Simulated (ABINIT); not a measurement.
# LiF (Griceite): a self-consistent loop beyond G0W0, cycle by cycle

Aim: iterate the self-energy on LiF (Griceite) and follow the gap from cycle to cycle.

Main program and level: ABINIT 10.8.3; PBE and many-body steps on it, plane waves.

**1. The starting structure**

Symmetry: Fm-3m, No. 225, cubic system. The conventional cell has a = 4.028 Å, b = 4.028 Å, c = 4.028 Å, α = 90.00°, β = 90.00°, γ = 90.00°. Nearest to Li lie 6 F at 2.01 Å. F has 6 Li at 2.01 Å nearest. Farther neighbours and most contacts between anions are not listed.

As a file:

```cif
data_structure
_symmetry_space_group_name_H-M 'Fm-3m'
_symmetry_Int_Tables_number 225
_cell_length_a 4.0280
_cell_length_b 4.0280
_cell_length_c 4.0280
_cell_angle_alpha 90.000
_cell_angle_beta 90.000
_cell_angle_gamma 90.000
_cell_volume 65.35
loop_
_atom_site_label
_atom_site_type_symbol
_atom_site_symmetry_multiplicity
_atom_site_Wyckoff_symbol
_atom_site_fract_x
_atom_site_fract_y
_atom_site_fract_z
_atom_site_occupancy
Li1 Li 4 a 0.00000 0.00000 0.00000 1
F1 F 4 b 0.50000 0.00000 0.00000 1
```

The cell and positions come from the Crystallography Open Database and are kept as given unless a step says otherwise.

**2. Empty states on the mesh, 6×6×6 mesh, 88 bands**

This step: ABINIT 10.8.3; DFT, PBE, plane waves, norm-conserving pseudopotentials.

The sums over transitions need many empty states on a uniform mesh; this step solves for them.

File run.abi:

```
acell 3*1.0 Angstrom
rprim 
  -0.000000000000 2.014000000000 2.014000000000
  2.014000000000 -0.000000000000 2.014000000000
  2.014000000000 2.014000000000 -0.000000000000
ntypat 2
znucl 3 9
natom 2
typat 1 2
xred 
  0.000000000000 0.000000000000 0.000000000000
  0.500000000000 0.500000000000 0.500000000000
pp_dirpath "pseudos"
pseudos "Li.upf, F.upf"
ecut 36
ngkpt 6 6 6
nshiftk 1
shiftk 0 0 0
kptopt 1
chksymbreak 0
irdden 1
istwfk *1
nband 88
prtvol 0
optdriver 6
gwr_task "HDIAGO"
paral_kgb 0
occopt 1
indata_prefix "in"
outdata_prefix "out"
tmpdata_prefix "tmp"
```

Run with:

```
$ OMP_NUM_THREADS=1 mpirun -n 4 abinit run.abi > log
```

What it wrote:

```text
.Version 10.8.3 of ABINIT. v10.8.2 released Aug 2026.

 Symmetries : space group Fm -3 m (#225); Bravais cF (face-center cubic)
[... echo of the input left out ...]
== DATASET  1 ==================================================================
-   mpi_nproc: 4, omp_nthreads: 1 (-1 if OMP is not activated)

--- !DatasetInfo
iteration_state: {dtset: 1, }
dimensions: {natom: 2, nkpt: 16, mband: 88, nsppol: 1, nspinor: 1, nspden: 1, mpw: 1158, }
cutoff_energies: {ecut:  36.0, pawecutdg:  -1.0, }
[...]
Direct band gap semiconductor
 Fundamental gap:     9.115 (eV)
   VBM:    -0.974 (eV) at k: [ 0.0000E+00,  0.0000E+00,  0.0000E+00]
   CBM:     8.141 (eV) at k: [ 0.0000E+00,  0.0000E+00,  0.0000E+00]
 Direct gap:         9.115 (eV) at k: [ 0.0000E+00,  0.0000E+00,  0.0000E+00]

== END DATASET(S) ==============================================================
================================================================================

 -outvars: echo values of variables after computation  --------
           etotal      0.0000000000E+00
            nband          88
             nkpt          16
          spgroup         225
 [... the other variables as echoed above ...]

 Calculation completed.
```

Elapsed: 10 s, on 4 MPI ranks of Intel Xeon Platinum 8175M at 2.50GHz (Skylake/Cascade Lake), shared host; peak memory 0.56 GiB.

This step gave:

```
gap                                                           : 9.115 eV
k of the valence top                                          : 0, 0, 0
k of the conduction bottom                                    : 0, 0, 0
least direct gap                                              : 9.115 eV
k points computed                                             : 16
lowest point of the top converged band, above the valence top : 153.0877 eV
```

On this mesh the gap is 9.115 eV.

The density comes from a self-consistent run that is not shown.

**3. Screening, 6×6×6 mesh, 80 bands, screening to 217.7 eV**

The RPA dielectric matrix is built and inverted for each q.

This step: RPA screening on PBE, plane waves, norm-conserving pseudopotentials.

run.abi, as its differences from that of step 2:

```diff
@@ -20,10 +20,11 @@
 chksymbreak 0
-irdden 1
 istwfk *1
-nband 88
-prtvol 0
-optdriver 6
-gwr_task "HDIAGO"
-paral_kgb 0
 occopt 1
+irdwfk 1
+optdriver 3
+nband 80
+ecuteps 8
+inclvkb 2
+awtr 1
+symchi 1
 indata_prefix "in"
```

What it wrote:

```text
.Version 10.8.3 of ABINIT. v10.8.2 released Aug 2026.

 Symmetries : space group Fm -3 m (#225); Bravais cF (face-center cubic)
[... echo of the input left out ...]
== DATASET  1 ==================================================================
-   mpi_nproc: 4, omp_nthreads: 1 (-1 if OMP is not activated)

--- !DatasetInfo
iteration_state: {dtset: 1, }
dimensions: {natom: 2, nkpt: 16, mband: 80, nsppol: 1, nspinor: 1, nspden: 1, mpw: 1158, }
cutoff_energies: {ecut:  36.0, pawecutdg:  -1.0, }
electrons: {nelect:   1.00000000E+01, charge:   0.00000000E+00, occopt:   1.00000000E+00, tsmear:   1.00000000E-02, }

 SCREENING: Calculation of the susceptibility and dielectric matrices

 Based on a program developped by R.W. Godby, V. Olevano, G. Onida, and L. Reining.
 Incorporated in ABINIT by V. Olevano, G.-M. Rignanese, and M. Torrent.
.Using double precision arithmetic ; gwpc =  8

[... cell and pseudopotentials left out ...]
--------------------------------------------------------------------------------

 ==== K-mesh for the wavefunctions ====
 Number of points in the irreducible wedge :    16
[... list of points left out ...]
 Together with 48 symmetry operations and time-reversal symmetry
 yields   216 points in the full Brillouin Zone.

 ==== Q-mesh for the screening function ====
 Number of points in the irreducible wedge :    16
[... list of points left out ...]
 Together with 48 symmetry operations and time-reversal symmetry
 yields   216 points in the full Brillouin Zone.

 setmesh: FFT mesh size selected  =    24x   24x   24
          total number of points  =        13824

 vcoul_init : cutoff-mode = AUXILIARY_FUNCTION
 q-points for optical limit:   1
     1)      0.000010    0.000020    0.000030

- screening: taking advantage of time-reversal symmetry
- Maximum band index for partially occupied states nbvw = 5
- Remaining bands to be divided among processors   nbcw = 75
- Number of bands treated by each node ~18

 Number of electrons calculated from density =   10.0000; Expected =   10.0000
 average of density, n =  0.090697
 r_s =    1.3807
 omega_plasma =   29.0505 [eV]

 calculating chi0 at frequencies [eV] :
  1    0.000000E+00    0.000000E+00
  2    0.000000E+00    2.905047E+01

--------------------------------------------------------------------------------
  q-point number  1        q = ( 0.000000, 0.000000, 0.000000) [r.l.u.]
--------------------------------------------------------------------------------
[... chi0 elements left out ...]
 For q-point:  0.000010 0.000020 0.000030
  dielectric constant =   1.9675
  dielectric constant without local fields =   2.0770

  Average fulfillment of the sum rule on Im[epsilon] for q-point    1 :     76.32  [%]
[... wings left out ...]
  q-point number  2        q = ( 0.166667, 0.000000, 0.000000) [r.l.u.]
--------------------------------------------------------------------------------
[... chi0 elements left out ...]
  Average fulfillment of the sum rule on Im[epsilon] for q-point    2 :     90.40  [%]

 [... 14 further q-points ...]
```

Elapsed: 84 s, on 4 MPI ranks; peak memory 0.7 GiB.

This step gave:

```yaml
eps_infinity_with_local_fields_on_this_mesh_along_the_program_s_q_direction: 1.968
the_same_without_local_fields: 2.077
plasma_frequency: 29.05 eV
plane_waves_in_the_screening_matrix: 113
```

Local fields lower ε∞ by 5 %.

**4. G0W0**

The self-energy is evaluated for the states that the input lists, and the levels follow from it, in one-shot runs by the linearised quasiparticle equation.

This step: G0W0 on PBE, plane waves, norm-conserving pseudopotentials.

run.abi, as its differences from that of step 3:

```diff
@@ -23,8 +23,15 @@
 irdwfk 1
-optdriver 3
+optdriver 4
 nband 80
+gwcalctyp 0
+ecutsigx 36
+symsigma 1
+nkptgw 1
+kptgw 
+  0.0000000000 0.0000000000 0.0000000000
+bdgw 
+  3 9
 ecuteps 8
-inclvkb 2
-awtr 1
-symchi 1
+irdscr 1
+ppmodel 1
 indata_prefix "in"
```

What it wrote:

```text
.Version 10.8.3 of ABINIT. v10.8.2 released Aug 2026.

 Symmetries : space group Fm -3 m (#225); Bravais cF (face-center cubic)
[... echo of the input left out ...]
== DATASET  1 ==================================================================
-   mpi_nproc: 4, omp_nthreads: 1 (-1 if OMP is not activated)

--- !DatasetInfo
iteration_state: {dtset: 1, }
dimensions: {natom: 2, nkpt: 16, mband: 80, nsppol: 1, nspinor: 1, nspden: 1, mpw: 1158, }
cutoff_energies: {ecut:  36.0, pawecutdg:  -1.0, }
electrons: {nelect:   1.00000000E+01, charge:   0.00000000E+00, occopt:   1.00000000E+00, tsmear:   1.00000000E-02, }

 SIGMA: Calculation of the GW corrections

 Based on a program developped by R.W. Godby, V. Olevano, G. Onida, and L. Reining.
 Incorporated in ABINIT by V. Olevano, G.-M. Rignanese, and M. Torrent.
.Using double precision arithmetic ; gwpc =  8

[... cell and pseudopotentials left out ...]
--------------------------------------------------------------------------------

 ==== K-mesh for the wavefunctions ====
 Number of points in the irreducible wedge :    16
[... list of points left out ...]
 Together with 48 symmetry operations and time-reversal symmetry
 yields   216 points in the full Brillouin Zone.

 ==== Q-mesh for screening function ====
 Number of points in the irreducible wedge :    16
[... list of points left out ...]
 Together with 48 symmetry operations and time-reversal symmetry
 yields   216 points in the full Brillouin Zone.

 vcoul_init : cutoff-mode = AUXILIARY_FUNCTION
 q-points for optical limit:   1
     1)      0.000010    0.000020    0.000030
 setmesh: FFT mesh size selected  =    30x   30x   30
          total number of points  =        27000

 Number of electrons calculated from density =   10.0000; Expected =   10.0000
 average of density, n =  0.090697
 r_s =    1.3807
 omega_plasma =   29.0505 [eV]

 === KS Band Gaps ===
  >>>> For spin  1
   Minimum direct gap =   9.1146 [eV], located at k-point      :   0.0000  0.0000  0.0000
   Fundamental gap    =   9.1146 [eV], Top of valence bands at :   0.0000  0.0000  0.0000
                                       Bottom of conduction at :   0.0000  0.0000  0.0000
 SIGMA fundamental parameters:
 PLASMON POLE MODEL  1
 number of plane-waves for SigmaX                 1139
 number of plane-waves for SigmaC and W            113
 number of plane-waves for wavefunctions          1139
 number of bands                                    80
 number of independent spin polarizations            1
 number of spinorial components                      1
 number of k-points in IBZ                          16
 number of q-points in IBZ                          16
 number of symmetry operations                      48
 number of k-points in BZ                          216
 number of q-points in BZ                          216
 number of frequencies for dSigma/dE                 9
 frequency step for dSigma/dE [eV]                0.25
 number of omega for Sigma on real axis              0
 max omega for Sigma on real axis  [eV]           0.00
 zcut for avoiding poles [eV]                     0.10

 EPSILON^-1 parameters (SCR file):
 dimension of the eps^-1 matrix on file            113
 dimension of the eps^-1 matrix used               113
 number of plane-waves for wavefunctions          1139
 number of bands                                    80
 number of q-points in IBZ                          16
 number of frequencies                               2
 number of real frequencies                          1
 number of imag frequencies                          1

 matrix elements of self-energy operator (all in [eV])

 Perturbative Calculation

--- !SelfEnergy_ee
iteration_state: {dtset: 1, }
kpoint     : [   0.000,    0.000,    0.000, ]
spin       : 1
KS_gap     :    9.115
QP_gap     :   13.324
Delta_QP_KS:    4.209
data: !SigmaeeData |
     Band     E0 <VxcDFT>   SigX SigC(E0)      Z dSigC/dE  Sig(E)    E-E0       E
        3  -0.974 -23.053 -30.724   4.504   0.828  -0.207 -25.676  -2.623  -3.597
        4  -0.974 -23.053 -30.724   4.504   0.828  -0.207 -25.676  -2.623  -3.597
        5  -0.974 -23.053 -30.724   4.504   0.828  -0.207 -25.676  -2.623  -3.597
        6   8.141 -11.451  -6.592  -3.080   0.892  -0.122  -9.864   1.586   9.727
        7  23.017 -10.011  -3.078  -4.085   0.883  -0.133  -7.498   2.513  25.530
        8  23.017 -10.011  -3.078  -4.085   0.883  -0.133  -7.498   2.513  25.530
        9  23.017 -10.011  -3.078  -4.085   0.883  -0.133  -7.498   2.513  25.530

== END DATASET(S) ==============================================================
================================================================================

 -outvars: echo values of variables after computation  --------
           etotal      0.0000000000E+00
            nband          80
             nkpt          16
          spgroup         225
 [... the other variables as echoed above ...]

 Calculation completed.
```

Run time: 6.6 s. Hardware: 4 MPI ranks; peak memory 0.65 GiB; 25 s of CPU time.

This step gave:

```yaml
g0w0_gap_on_the_points_computed: 13.32 eV
starting_gap_on_the_mesh: 9.115 eV
k_of_the_valence_top: 0, 0, 0
k_of_the_conduction_bottom: 0, 0, 0
z_at_the_valence_top: 0.828
z_at_the_conduction_bottom: 0.892
least_direct_g0w0_gap_on_the_computed_points: 13.32 eV
```

The gap on the mesh goes from 9.11 eV to 13.32 eV, a correction of +4.21 eV.

**5. QSGW, cycle 1**

This step: QSGW on PBE, plane waves, norm-conserving pseudopotentials.

run.abi, as its differences from that of step 4:

```diff
@@ -25,10 +25,40 @@
 nband 80
-gwcalctyp 0
+gwcalctyp 28
 ecutsigx 36
-symsigma 1
-nkptgw 1
+symsigma 0
+nkptgw 16
 kptgw 
   0.0000000000 0.0000000000 0.0000000000
+  0.1666666667 0.0000000000 0.0000000000
+  0.3333333333 0.0000000000 0.0000000000
+  0.5000000000 0.0000000000 0.0000000000
+  0.1666666667 0.1666666667 0.0000000000
+  0.3333333333 0.1666666667 0.0000000000
+  0.5000000000 0.1666666667 0.0000000000
+  -0.3333333333 0.1666666667 0.0000000000
+  -0.1666666667 0.1666666667 0.0000000000
+  0.3333333333 0.3333333333 0.0000000000
+  0.5000000000 0.3333333333 0.0000000000
+  -0.3333333333 0.3333333333 0.0000000000
+  0.5000000000 0.5000000000 0.0000000000
+  0.5000000000 0.3333333333 0.1666666667
+  -0.3333333333 0.3333333333 0.1666666667
+  -0.3333333333 0.5000000000 0.1666666667
 bdgw 
-  3 9
+  1 12
+  1 12
+  1 12
+  1 12
+  1 12
+  1 12
+  1 12
+  1 12
+  1 12
+  1 12
+  1 12
+  1 12
+  1 12
+  1 12
+  1 12
+  1 12
 ecuteps 8
@@ -36,2 +66,3 @@
 ppmodel 1
+rhoqpmix 0.3
 indata_prefix "in"
```

What it wrote:

```text
.Version 10.8.3 of ABINIT. v10.8.2 released Aug 2026.

 Symmetries : space group Fm -3 m (#225); Bravais cF (face-center cubic)
[... echo of the input left out ...]
== DATASET  1 ==================================================================
-   mpi_nproc: 4, omp_nthreads: 1 (-1 if OMP is not activated)

--- !DatasetInfo
iteration_state: {dtset: 1, }
dimensions: {natom: 2, nkpt: 16, mband: 80, nsppol: 1, nspinor: 1, nspden: 1, mpw: 1158, }
cutoff_energies: {ecut:  36.0, pawecutdg:  -1.0, }
electrons: {nelect:   1.00000000E+01, charge:   0.00000000E+00, occopt:   1.00000000E+00, tsmear:   1.00000000E-02, }

 SIGMA: Calculation of the GW corrections

 Based on a program developped by R.W. Godby, V. Olevano, G. Onida, and L. Reining.
 Incorporated in ABINIT by V. Olevano, G.-M. Rignanese, and M. Torrent.
.Using double precision arithmetic ; gwpc =  8

[... cell and pseudopotentials left out ...]
--------------------------------------------------------------------------------

 ==== K-mesh for the wavefunctions ====
 Number of points in the irreducible wedge :    16
[... list of points left out ...]
 Together with 48 symmetry operations and time-reversal symmetry
 yields   216 points in the full Brillouin Zone.

 ==== Q-mesh for screening function ====
 Number of points in the irreducible wedge :    16
[... list of points left out ...]
 Together with 48 symmetry operations and time-reversal symmetry
 yields   216 points in the full Brillouin Zone.

 vcoul_init : cutoff-mode = AUXILIARY_FUNCTION
 q-points for optical limit:   1
     1)      0.000010    0.000020    0.000030
 setmesh: FFT mesh size selected  =    30x   30x   30
          total number of points  =        27000

 Number of electrons calculated from density =   10.0000; Expected =   10.0000
[...]
QP_gap     :   19.850
Delta_QP_KS:    5.649
data: !SigmaeeData |
     Band     E_DFT   <VxcDFT>   E(N-1)  <Hhartree>   SigX  SigC[E(N-1)]    Z     dSigC/dE  Sig[E(N)]  DeltaE  E(N)_pert E(N)_diago
[...]
--- !SelfEnergy_ee
iteration_state: {dtset: 1, }
kpoint     : [  -0.333,    0.500,    0.167, ]
spin       : 1
KS_gap     :   15.738
QP_gap     :   21.988
Delta_QP_KS:    6.250
data: !SigmaeeData |
     Band     E_DFT   <VxcDFT>   E(N-1)  <Hhartree>   SigX  SigC[E(N-1)]    Z     dSigC/dE  Sig[E(N)]  DeltaE  E(N)_pert E(N)_diago
[...]
11    30.696    -8.809    30.696    39.505    -2.322    -4.277     1.000     0.000    -6.599     2.210    32.906    32.922
       12    32.980   -11.717    32.980    44.697    -4.291    -4.893     1.000     0.000    -9.184     2.533    35.513    35.519

 New Fermi energy :        1.061359E-01 Ha ,    2.888106E+00 eV
 New Exchange energy :    -6.079981E+00 Ha ,   -1.654447E+02 eV

 === QP Band Gaps ===
  >>>> For spin  1
   Minimum direct gap =  14.0638 [eV], located at k-point      :   0.0000  0.0000  0.0000
   Fundamental gap    =  14.0638 [eV], Top of valence bands at :   0.0000  0.0000  0.0000
                                       Bottom of conduction at :   0.0000  0.0000  0.0000

 writing QP data on file : out_QPS

 Convergence of QP corrections
 >>>>> For spin  1 <<<<<
.  kptgw no:  1; Maximum DeltaE = ( -10.077   0.107) for band index:  1
.  kptgw no:  2; Maximum DeltaE = ( -10.047   0.031) for band index:  1
.  kptgw no:  3; Maximum DeltaE = ( -10.003   0.022) for band index:  1
[...]
.  kptgw no: 15; Maximum DeltaE = ( -10.004   0.007) for band index:  1
.  kptgw no: 16; Maximum DeltaE = ( -10.007   0.006) for band index:  1

== END DATASET(S) ==============================================================
================================================================================

 -outvars: echo values of variables after computation  --------
           etotal      0.0000000000E+00
            nband          80
             nkpt          16
          spgroup         225
 [... the other variables as echoed above ...]

 Calculation completed.
```

Run time: 11 min. Hardware: 4 MPI ranks; peak memory 0.82 GiB; 43 min of CPU time.

This step gave:

```yaml
quasiparticle_gap_on_the_mesh: 14.06 eV
gap_of_the_density_functional_on_the_mesh: 9.115 eV
k_of_the_valence_top: 0, 0, 0
k_of_the_conduction_bottom: 0, 0, 0
z_at_the_valence_top: 1
z_at_the_conduction_bottom: 1
least_direct_quasiparticle_gap_on_the_computed_points: 14.06 eV
```

Against G0W0 in ABINIT (6×6×6 mesh, 80 bands, screening to 217.7 eV, Godby-Needs plasmon pole), the gap moves by +0.740 eV.

(Continued in part 2 of 5.)

[Paths, hosts, dates, memory and timing lines, banners, echoed tables and standing remarks are left out of the program output.]

[Logs are printed without paths, hosts, clocks, repeated set-up lines and the standing remarks that a program may print on its own settings, such as how far it seeks lower states.]

[Runs of the session that timed out or met a known fault of the program may be left out.]

[Hosts, paths, dates, database ids (printed as entryN), source tags and the programs' standing remarks are cut or masked in the printed files.]

[G0W0 gaps are taken among the corrected bands and points alone; a level outside them can change the order at an edge.]

[Where the unnamed code stands beside ABINIT at settings called matched, ABINIT's density can come from a denser mesh and the files from another edition; pairs whose starting gaps differed by over 0.03 eV were left out, so agreement reads better than it is.]
